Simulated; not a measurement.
# Magnetic state of CrAu4 from several starts

Does CrAu4 prefer parallel or opposed moments?

Main program and level: unnamed code; PBEsol; plane-wave spin-polarised DFT, collinear, PAW, self-consistent single point; PAW set soft_1.

## Step 1: Set-up

The structure is tetragonal, space group I4/m (No. 87). Conventional cell: a = 6.486 Å, b = 6.486 Å, c = 4.076 Å, α = 90.00°, β = 90.00°, γ = 90.00°. Nearest to Cr lie 12 Au at 2.88 to 2.90 Å. Nearest to Au lie 9 Au at 2.86 to 2.95 Å and 3 Cr at 2.88 to 2.90 Å. Farther neighbours are not listed.

## Step 2: Run 1 (ferro +)

A self-consistent run from these starting moments shows which magnetic state they lead to.

All moments start parallel, the simplest order.

input.yaml

```yaml
crystal:
  lattice:
    - [-3.2432046951, 3.2432046951, 2.03815844]
    - [3.2432046951, -3.2432046951, 2.03815844]
    - [3.2432046951, 3.2432046951, -2.03815844]
  atoms:
    - { symbol: Cr, position: [0.0, 0.0, 0.0], spin: 2.5 }
    - { symbol: Au, position: [0.60242946, 0.2031955, 0.80562496] }
    - { symbol: Au, position: [0.39757054, 0.7968045, 0.19437504] }
    - { symbol: Au, position: [0.2031955, 0.39757054, 0.60076604] }
    - { symbol: Au, position: [0.7968045, 0.60242946, 0.39923396] }
magnetization:
  spin_polarized: true
kpoints:
  mp_grid: { grid: [12, 12, 12] }
hamiltonian:
  xc: pbesol
  pseudopotentials: { kind: paw, paw: { folder: soft_1 }, xc_functional: pbe }
scf:
  occupations: { method: fermi_dirac, width: 0.1 }
  lower_state_search: "off"
checkpoint:
  write: ground.run
  compress: false
  write_wavefunctions: false
  write_every: 100000
output:
  write_density: true
  write_potential: true
  elf: true
  volumetric_format: npy
```

Launch:

```bash
dft run input.yaml --threads 4 --pin off --max-ram 8192MiB --backend cpu --events-out ev --progress --plain --runs-dir out
```

Numbers of over 12 decimals in the logs are rounded to 6 here.

What it wrote:

```text
Engine: dft, aarch64-unknown-linux-gnu
Pseudopotentials: kind: paw
Pseudopotential: Cr, paw, valence charge 14, recommended cutoff 420 eV (normal), soft_1/Cr.paw
Pseudopotential: Au, paw, valence charge 19, recommended cutoff 420 eV (normal), soft_1/Au.paw
Functional definition: PBEsol
  exchange = pbesol_x
  correlation = pbesol_c
Crystal: 5 atoms, lattice volume = 85.752 Å³
Basis set: ecut = 420 eV, 1703 PW (Γ)
Bands: 56, of which v1, the nominal top of the filled ones, is band 45 counted from 1 (44 counted from 0)
Symmetry: 8 space group operations
Space group: I4/m (ITA 87), of the structure as read, at distance tolerance 4.4e-5 Å
Magnetic group: BNS 87.75 (UNI 735), of the structure as read, at distance tolerance 4.4e-5 Å
k-points: 242 of 1728
Non-local potential: Cr, projectors of the file, l = 0: 3, l = 1: 2, l = 2: 3, l = 3: 1
Non-local potential: Au, projectors of the file, l = 0: 3, l = 1: 2, l = 2: 2, l = 3: 1
PAW form: soft (Blöchl's): semilocal exchange-correlation on the pseudo side does not see the compensation charge
PAW frozen core: Cr, regenerated for the run's functional, and the local potential with it (the file was generated under x = pbe(κ = 0.804, μ = 0.219515), c = pbe(β = 0.066725))
PAW frozen core: Au, regenerated for the run's functional, and the local potential with it (the file was generated under x = pbe(κ = 0.804, μ = 0.219515), c = pbe(β = 0.066725))
PAW one-centre angular grid: Cr, 590 points (default); XC on 64 Gauss nodes
PAW one-centre angular grid: Au, 590 points (default); XC on 64 Gauss nodes
Initial density: superposition of atomic densities (chi_scale 0.1, normalization cell, long waves kept (reshape's long-wave potential 0.00 eV rms))
Starting moments: Σ|m| = 2.5 μB on 1 of 5 sites
Initial wavefunctions: pseudopotential atomic-orbital guess
Functional: x = pbesol(κ = 0.804, μ = 0.123457), c = pbesol(β = 0.046)
SCF iter   1: F=—  HF=-55391.901351 eV  |F-HF|=—  |Δ(HF+E_count)|=         —  Δρ=1.35e-1 (↑1.12e-1 ↓1.35e-1)  dr2=9.22e1  dr2_m=1.37e-1  M=2.726 μB ∫|m|=2.836 μB  β_m=0.30  ethr=3.10e-3  ⟨swp⟩=4.7  Hψ=81705  notcnv=0  defer=247
preconditioner: auto → Kerker (q_TF=auto, 2.750 Å⁻¹)  [metal: Δε(μ)=0.001 eV  Ē_g=8.039 eV  σ=0.100 eV  W_gap=0.00  n_scr=36 (ndim 8)  ℏωp=28.4 eV  f_vac=0.000  D(μ)=6.13/eV (n_scr^D=62)]
spin=Collinear: Kerker preconditioning applied to the charge; magnetization (m = ρ↑ − ρ↓) channel mixes plain (no charge-response kernel on spin).
SCF iter   2: F=—  HF=-55386.750537 eV  |F-HF|=—  |Δ(HF+E_count)|=    5.15e0  Δρ=1.01e-1 (↑1.01e-1 ↓5.03e-2)  dr2=1.85e1  dr2_m=6.07e-1  M=2.209 μB ∫|m|=2.278 μB  β_m=0.30  ethr=3.10e-3  ⟨swp⟩=3.0  Hψ=58884  notcnv=0  defer=999
SCF iter   3: F=—  HF=-55384.633603 eV  |F-HF|=—  |Δ(HF+E_count)|=    2.12e0  Δρ=3.41e-2 (↑2.72e-2 ↓3.41e-2)  dr2=3.00e0  dr2_m=2.69e-1  M=3.032 μB ∫|m|=3.195 μB  β_m=1.00  ethr=3.10e-3  ⟨swp⟩=2.4  Hψ=55906  notcnv=0  defer=833
SCF iter   4: F=—  HF=-55384.170046 eV  |F-HF|=—  |Δ(HF+E_count)|=   4.64e-1  Δρ=3.75e-2 (↑3.75e-2 ↓1.13e-2)  dr2=1.51e0  dr2_m=3.92e-1  M=3.617 μB ∫|m|=3.826 μB  β_m=1.00  ethr=3.10e-3  ⟨swp⟩=2.0  Hψ=44899  notcnv=0  defer=931
SCF iter   5: F=—  HF=-55384.494595 eV  |F-HF|=—  |Δ(HF+E_count)|=   3.25e-1  Δρ=5.88e-2 (↑5.88e-2 ↓1.30e-2)  dr2=5.16e0  dr2_m=4.97e-1  M=2.963 μB ∫|m|=3.171 μB  β_m=0.30  ethr=1.67e-3  ⟨swp⟩=2.9  Hψ=53688  notcnv=0  defer=973
SCF iter   6: F=—  HF=-55384.120280 eV  |F-HF|=—  |Δ(HF+E_count)|=   3.74e-1  Δρ=8.08e-3 (↑4.03e-3 ↓8.08e-3)  dr2=1.59e-1  dr2_m=6.28e-3  M=3.476 μB ∫|m|=3.681 μB  β_m=1.00  ethr=1.67e-3  ⟨swp⟩=2.2  Hψ=46024  notcnv=0  defer=931
SCF iter   7: F=—  HF=-55384.161356 eV  |F-HF|=—  |Δ(HF+E_count)|=   4.11e-2  Δρ=9.81e-3 (↑9.81e-3 ↓3.74e-3)  dr2=6.29e-2  dr2_m=3.42e-2  M=3.657 μB ∫|m|=3.867 μB  β_m=1.00  ethr=1.76e-4  ⟨swp⟩=2.3  Hψ=36458  notcnv=0  defer=963
SCF iter   8: F=—  HF=-55384.180162 eV  |F-HF|=—  |Δ(HF+E_count)|=   1.88e-2  Δρ=2.54e-3 (↑2.54e-3 ↓1.22e-3)  dr2=2.17e-2  dr2_m=7.50e-4  M=3.673 μB ∫|m|=3.885 μB  β_m=1.00  ethr=6.99e-5  ⟨swp⟩=1.9  Hψ=29521  notcnv=0  defer=966
SCF iter   9: F=—  HF=-55384.208695 eV  |F-HF|=—  |Δ(HF+E_count)|=   2.85e-2  Δρ=1.34e-3 (↑1.34e-3 ↓3.68e-4)  dr2=3.31e-3  dr2_m=3.54e-4  M=3.685 μB ∫|m|=3.895 μB  β_m=0.30  ethr=2.42e-5  ⟨swp⟩=1.0  Hψ=26141  notcnv=0  defer=966
Mixer restart at iter 9: flushing history
spin-set hold released at iteration 9 (site moments contracting): the magnetisation degrees of freedom join the quasi-Newton model from the next iteration; the mixer history was flushed
SCF iter  10: F=—  HF=-55384.225891 eV  |F-HF|=—  |Δ(HF+E_count)|=   1.72e-2  Δρ=9.14e-4 (↑9.14e-4 ↓5.25e-4)  dr2=6.87e-4  dr2_m=3.50e-4  M=3.691 μB ∫|m|=3.900 μB  β_m=0.65  ethr=3.68e-6  ⟨swp⟩=2.0  Hψ=34027  notcnv=0  defer=966
SCF iter  11: F=—  HF=-55384.244915 eV  |F-HF|=—  |Δ(HF+E_count)|=   1.90e-2  Δρ=3.05e-3 (↑3.05e-3 ↓4.53e-4)  dr2=7.87e-3  dr2_m=2.28e-3  M=3.741 μB ∫|m|=3.949 μB  β_m=0.55  ethr=7.64e-7  ⟨swp⟩=2.1  Hψ=46482  notcnv=0  defer=966
SCF iter  12: F=—  HF=-55384.244137 eV  |F-HF|=—  |Δ(HF+E_count)|=   7.78e-4  Δρ=5.23e-4 (↑5.23e-4 ↓5.21e-4)  dr2=2.70e-5  dr2_m=2.07e-4  M=3.724 μB ∫|m|=3.932 μB  β_m=0.77  ethr=7.64e-7  ⟨swp⟩=2.0  Hψ=46672  notcnv=0  defer=966
SCF iter  13: F=—  HF=-55384.244218 eV  |F-HF|=—  |Δ(HF+E_count)|=   8.18e-5  Δρ=1.04e-4 (↑1.04e-4 ↓7.33e-5)  dr2=3.27e-6  dr2_m=5.66e-6  M=3.726 μB ∫|m|=3.934 μB  β_m=0.88  ethr=3.00e-8  ⟨swp⟩=2.0  Hψ=46082  notcnv=0  defer=975
SCF iter  14: F=—  HF=-55384.244220 eV  |F-HF|=—  |Δ(HF+E_count)|=   1.33e-6  Δρ=3.31e-5 (↑3.31e-5 ↓9.29e-6)  dr2=1.60e-6  dr2_m=1.99e-7  M=3.726 μB ∫|m|=3.934 μB  β_m=0.86  ethr=3.64e-9  ⟨swp⟩=2.0  Hψ=46142  notcnv=0  defer=975
SCF iter  15: F=-55384.244220 eV  HF=-55384.244220 eV  |F-HF|=2.25e-8  |Δ(HF+E_count)|=   1.26e-7  Δρ=4.08e-6 (↑3.83e-6 ↓4.08e-6)  dr2=5.24e-8  dr2_m=3.98e-9  M=3.727 μB ∫|m|=3.934 μB  ethr=1.11e-10  ⟨swp⟩=8.3  Hψ=86713  notcnv=0
SCF 1 converged in 15 iterations: F = -55384.244220 eV  dr2 = 5.24e-8
  greatest PAW one-centre occupation: 1.000 electrons in one spin orbital (limit 2), on the Au atom at site 4 (counted from 0), in its partial waves of l = 0
SCF converged after 15 iterations
Magnetization: 3.7266 μB (46.8633 up, 43.1367 down)
Absolute magnetization: 3.9454 μB (∫|ρ↑−ρ↓|, with the PAW one-centre terms)
Spin contamination: 0.2317 ħ² per cell (⟨S²⟩ above its minimum at these occupations)
Per-site moments (μB) at R_I (Å): [(3.476916, 1.188537), (0.014822, 1.180335), (0.014822, 1.180335), (0.014822, 1.180335), (0.014822, 1.180335)]
Free energy (F): -55384.244220 eV
Harris-Foulkes:  -55384.244220 eV  (|F-HF|=2.25e-8)
Internal energy: -55384.155803 eV  (E = F + TS)
E sigma→0 (E₀):  -55384.200011 eV
Entropy (-TS):   -0.088417 eV (-17.683 meV/atom)
Fermi energy:    18.612886 eV
--- Per-component energies (eV) ---
  E_band       = -1126.915543
  E_kinetic    = 2607.024823
  E_local      = -8424.474647  (includes V_loc(G=0)·N_el)
  E_nonlocal   = 454.440032
  E_hartree    = 3645.609491
  E_xc         = -968.343123
  E_vxc        = -1187.047664  (∫ρ·V_xc dr)
  E_paw        = -39556.045686  (= ΣΔE_a)
  E_vpaw       = -1868.070330  (= ΣTr[D̂ρ^β])
  E_aug_tail   = 0.007347  (compensation charges beyond the density's cutoff)
  E_ewald      = -13143.772147
  E_core_change = 1.398108  (= ΣΔE_core)
  E_smearing   = -0.088417  (= −TS)
  E_closure    = -0.000000  (closes the sum)
  Σ components = -55384.244220   (vs F -55384.244220, Δ=0.00e0)
--- Band table (eV; the first three rows and the last of 484) ---
  k-point 0 ↑: bands = [... 41 lower, 16.5881, 17.5259, 17.8326, 18.1892, 18.1892, 20.5125, 20.5125, 20.7429, ... 7 higher]
  k-point 1 ↑: bands = [... 41 lower, 16.5750, 17.5149, 17.8294, 18.1839, 18.2138, 19.7703, 20.5022, 21.0024, ... 7 higher]
  k-point 2 ↑: bands = [... 41 lower, 16.5515, 17.4861, 17.8272, 18.1664, 18.2705, 19.0244, 20.4570, 21.0383, ... 7 higher]
  k-point 241 ↓: bands = [... 41 lower, 16.7812, 17.0123, 17.0123, 19.9537, 21.0582, 21.0582, 21.1054, 21.1631, ... 7 higher]
```

Elapsed: 53 s, on 4 threads of Arm Neoverse V1, shared host; peak memory 1.5 GiB; 3.4 min of CPU time.

Site moment by atom:

```csv
atom,site moment (μB)
Cr1,3.48
Au2,0.01
Au3,0.01
Au4,0.01
Au5,0.01
```

The run ends ferromagnetic, with moments up to 3.48 μB.

Spin density in the ab plane of the conventional cell at fractional z = 0.000, with atoms of Cr and Au within 0.2 Å of it.

Values in e/Å³, 10 rows by 16 columns, each cell a mean:
```
2.2 0.9 0.2 0.0 0.0 0.0 0.0 0.0 0.0 0.0 0.0 0.0 0.0 0.1 0.5 1.7
0.2 0.1 0.0 0.0 0.0 0.0 0.0 0.0 0.0 0.0 0.0 0.0 0.0 0.0 0.1 0.1
0.0 0.0 0.0 0.0 0.0 0.0 0.0 0.0 0.0 0.0 0.0 0.0 0.0 0.0 0.0 0.0
0.0 0.0 0.0 0.0 0.0 0.0 0.0 0.0 0.0 0.0 0.0 0.0 0.0 0.0 0.0 0.0
0.0 0.0 0.0 0.0 0.0 0.0 0.0 0.0 0.0 0.0 0.0 0.0 0.0 0.0 0.0 0.0
0.0 0.0 0.0 0.0 0.0 0.0 0.0 0.0 0.0 0.0 0.0 0.0 0.0 0.0 0.0 0.0
0.0 0.0 0.0 0.0 0.0 0.0 0.0 0.0 0.0 0.0 0.0 0.0 0.0 0.0 0.0 0.0
0.0 0.0 0.0 0.0 0.0 0.0 0.0 0.0 0.0 0.0 0.0 0.0 0.0 0.0 0.0 0.0
0.3 0.2 0.1 0.0 0.0 0.0 0.0 0.0 0.0 0.0 0.0 0.0 0.0 0.0 0.1 0.3
3.1 1.2 0.2 0.0 0.0 0.0 0.0 0.0 0.0 0.0 0.0 0.0 0.0 0.1 0.6 2.4
```
Columns run along a (6.5 Å), rows up along b (6.5 Å), edges of the conventional cell, whose origin can differ from the input's. Atoms in or near the plane, at fractional coordinates: Cr at (0.00, 0.00), Au at (0.20, 0.40), Au at (0.80, 0.60), Au at (0.40, 0.80), Au at (0.60, 0.20).

Valence density in the ab plane of the conventional cell at fractional z = 0.000, with atoms of Cr and Au within 0.2 Å of it. It is the smooth field of the valence electrons, not physical close to the nuclei.

Values in e/Å³, 10 rows by 16 columns, each cell a mean:
```
 9  3  0  0  0  1  2  1  0  0  0  0  0  0  1  7
 0  0  0  0  2  7 11  8  2  0  0  0  0  0  0  0
 0  0  0  0  1  6  9  7  2  0  0  1  2  2  1  0
 0  0  0  0  0  1  1  1  0  0  1  5 11 10  4  1
 0  0  1  2  1  0  0  0  0  0  1  3  8  8  3  1
 0  2  8 11  7  2  0  0  0  0  0  0  1  1  0  0
 0  2  6  9  6  2  0  0  1  2  2  1  0  0  0  0
 0  0  1  1  1  0  0  1  6 11 10  4  1  0  0  0
 1  0  0  0  0  0  0  1  4  8  7  3  0  0  0  1
14  5  0  0  0  0  0  0  0  1  1  0  0  0  2 10
```
Columns run along a (6.5 Å), rows up along b (6.5 Å), edges of the conventional cell, whose origin can differ from the input's. Atoms in or near the plane, at fractional coordinates: Cr at (0.00, 0.00), Au at (0.20, 0.40), Au at (0.80, 0.60), Au at (0.40, 0.80), Au at (0.60, 0.20).

ELF in the ab plane of the conventional cell at fractional z = 0.000, with atoms of Cr and Au within 0.2 Å of it. It is the smooth field of the valence electrons, not physical close to the nuclei.

Values, 10 rows by 16 columns, each cell a mean:
```
0.67 0.45 0.18 0.22 0.29 0.35 0.39 0.35 0.26 0.19 0.15 0.14 0.15 0.14 0.34 0.60
0.19 0.15 0.20 0.29 0.42 0.55 0.68 0.58 0.42 0.25 0.17 0.17 0.21 0.23 0.20 0.19
0.17 0.14 0.17 0.24 0.39 0.52 0.62 0.54 0.38 0.24 0.23 0.32 0.40 0.41 0.35 0.26
0.18 0.15 0.17 0.20 0.24 0.30 0.34 0.32 0.24 0.23 0.34 0.50 0.66 0.65 0.49 0.32
0.20 0.26 0.36 0.38 0.33 0.26 0.22 0.18 0.17 0.22 0.32 0.46 0.59 0.58 0.45 0.29
0.25 0.42 0.57 0.68 0.56 0.41 0.26 0.19 0.19 0.22 0.23 0.26 0.30 0.30 0.25 0.20
0.25 0.41 0.54 0.62 0.52 0.38 0.24 0.24 0.34 0.41 0.38 0.30 0.22 0.17 0.14 0.15
0.21 0.29 0.35 0.36 0.30 0.23 0.21 0.33 0.52 0.68 0.63 0.48 0.31 0.21 0.15 0.15
0.27 0.21 0.19 0.19 0.16 0.15 0.19 0.32 0.49 0.59 0.56 0.45 0.33 0.23 0.17 0.25
0.77 0.54 0.20 0.14 0.16 0.16 0.18 0.21 0.27 0.31 0.30 0.27 0.23 0.16 0.39 0.70
```
Columns run along a (6.5 Å), rows up along b (6.5 Å), edges of the conventional cell, whose origin can differ from the input's. Atoms in or near the plane, at fractional coordinates: Cr at (0.00, 0.00), Au at (0.20, 0.40), Au at (0.80, 0.60), Au at (0.40, 0.80), Au at (0.60, 0.20).

## Step 3: Order 2, typed as antiferro q=(0,1/2,0) +−

Wavevectors q are in fractions of the reciprocal vectors of the first cell as typed.

Now an order with opposed moments, at the same cutoff and smearing.

This order needs a doubled cell of 10 atoms.

input.yaml, the sections that differ from step 2:

```yaml
crystal:
  lattice:
    - [-3.2432046951, 3.2432046951, 2.03815844]
    - [6.4864093902, -6.4864093902, 4.07631688]
    - [3.2432046951, 3.2432046951, -2.03815844]
  atoms:
    - { symbol: Cr, position: [0.0, 0.0, 0.0], spin: 2.5 }
    - { symbol: Cr, position: [0.0, 0.5, 0.0], spin: -2.5 }
    - { symbol: Au, position: [0.60242946, 0.10159775, 0.80562496] }
    - { symbol: Au, position: [0.60242946, 0.60159775, 0.80562496] }
    - { symbol: Au, position: [0.39757054, 0.39840225, 0.19437504] }
    - { symbol: Au, position: [0.39757054, 0.89840225, 0.19437504] }
    - { symbol: Au, position: [0.2031955, 0.19878527, 0.60076604] }
    - { symbol: Au, position: [0.2031955, 0.69878527, 0.60076604] }
    - { symbol: Au, position: [0.7968045, 0.30121473, 0.39923396] }
    - { symbol: Au, position: [0.7968045, 0.80121473, 0.39923396] }
kpoints:
  mp_grid: { grid: [12, 6, 12] }
# magnetization, hamiltonian, scf, checkpoint: as in step 2
# output: removed
```

What it wrote:

```text
[...]
Crystal: 10 atoms, lattice volume = 171.505 Å³
Basis set: ecut = 420 eV, 3379 PW (Γ)
Bands: 111, of which v1, the nominal top of the filled ones, is band 90 counted from 1 (89 counted from 0)
Symmetry: 2 space group operations
[...]
k-points: 436 of 864
[...]
Starting moments: Σ|m| = 5 μB on 2 of 10 sites
Starting magnetic order: antiferromagnet; a translation exchanges its spin sublattices: spin-degenerate at every k-point
[...]
SCF iter   1: F=—  HF=-110783.624276 eV  |F-HF|=—  |Δ(HF+E_count)|=         —  Δρ=1.26e-1 (↑1.26e-1 ↓1.26e-1)  dr2=1.91e2  dr2_m=3.12e-1  M=0.000 μB ∫|m|=4.876 μB  β_m=0.30  ethr=3.10e-3  ⟨swp⟩=4.1  Hψ=141938  notcnv=0  defer=700
[...]
SCF iter  17: F=-110768.506232 eV  HF=-110768.506232 eV  |F-HF|=1.83e-9  |Δ(HF+E_count)|=   2.44e-9  Δρ=5.96e-7 (↑5.96e-7 ↓5.96e-7)  dr2=2.21e-9  dr2_m=2.36e-10  M=0.000 μB ∫|m|=8.019 μB  ethr=1.02e-11  ⟨swp⟩=1.0  Hψ=124876  notcnv=0
SCF 1 converged in 17 iterations: F = -110768.506232 eV  dr2 = 2.21e-9
[...]
SCF converged after 17 iterations
an eigenvalue changed by more than its tolerance at an iteration that met the thresholds in force, so the SCF went on 2 times: the last check was not made
the last check of whether an eigenvalue changes by more than its tolerance under the output density was not made (no_room)
Magnetization: 0.0000 μB (90.0000 up, 90.0000 down)
Absolute magnetization: 8.0580 μB (∫|ρ↑−ρ↓|, with the PAW one-centre terms)
[...]
Per-site moments (μB) at R_I (Å): [(3.526374, 1.188537), (-3.526374, 1.188537), (0.014326, 1.180335), (-0.014326, 1.180335), (-0.014326, 1.180335), (0.014326, 1.180335), (-0.00020958, 1.180335), (0.00020958, 1.180335), (0.00020958, 1.180335), (-0.00020958, 1.180335)]
Free energy (F): -110768.506232 eV
[...]
Internal energy: -110768.334833 eV  (E = F + TS)
E sigma→0 (E₀):  -110768.420532 eV
Entropy (-TS):   -0.171399 eV (-17.140 meV/atom)
Fermi energy:    18.686663 eV
[...]
```

Wall time 3.7 min (4 threads); peak memory 6.5 GiB.

Site moment by atom:

```csv
atom,site moment (μB)
Cr1,3.53
Cr2,-3.53
Au3,0.01
Au4,-0.01
Au5,-0.01
Au6,0.01
Au7,0.00
Au8,0.00
Au9,0.00
Au10,0.00
```

The run ends antiferromagnetic, with moments up to 3.53 μB, 1.78 meV an atom below the first run in free energy.

(Continued in part 2 of 2.)

[Logs and program files are shortened in this print: banners, set-up blocks, solver, clock and traceback lines can be left out without a mark of their own.]

[Logs are printed without paths, hosts, clocks, repeated set-up lines and the standing remarks that a program may print on its own settings, such as how far it seeks lower states.]

[Hosts, paths, dates, database ids (printed as entryN), source tags and the programs' standing remarks are cut or masked in the printed files.]

[Where a cell is said to come from a database of computed structures, the database is the Materials Project.]
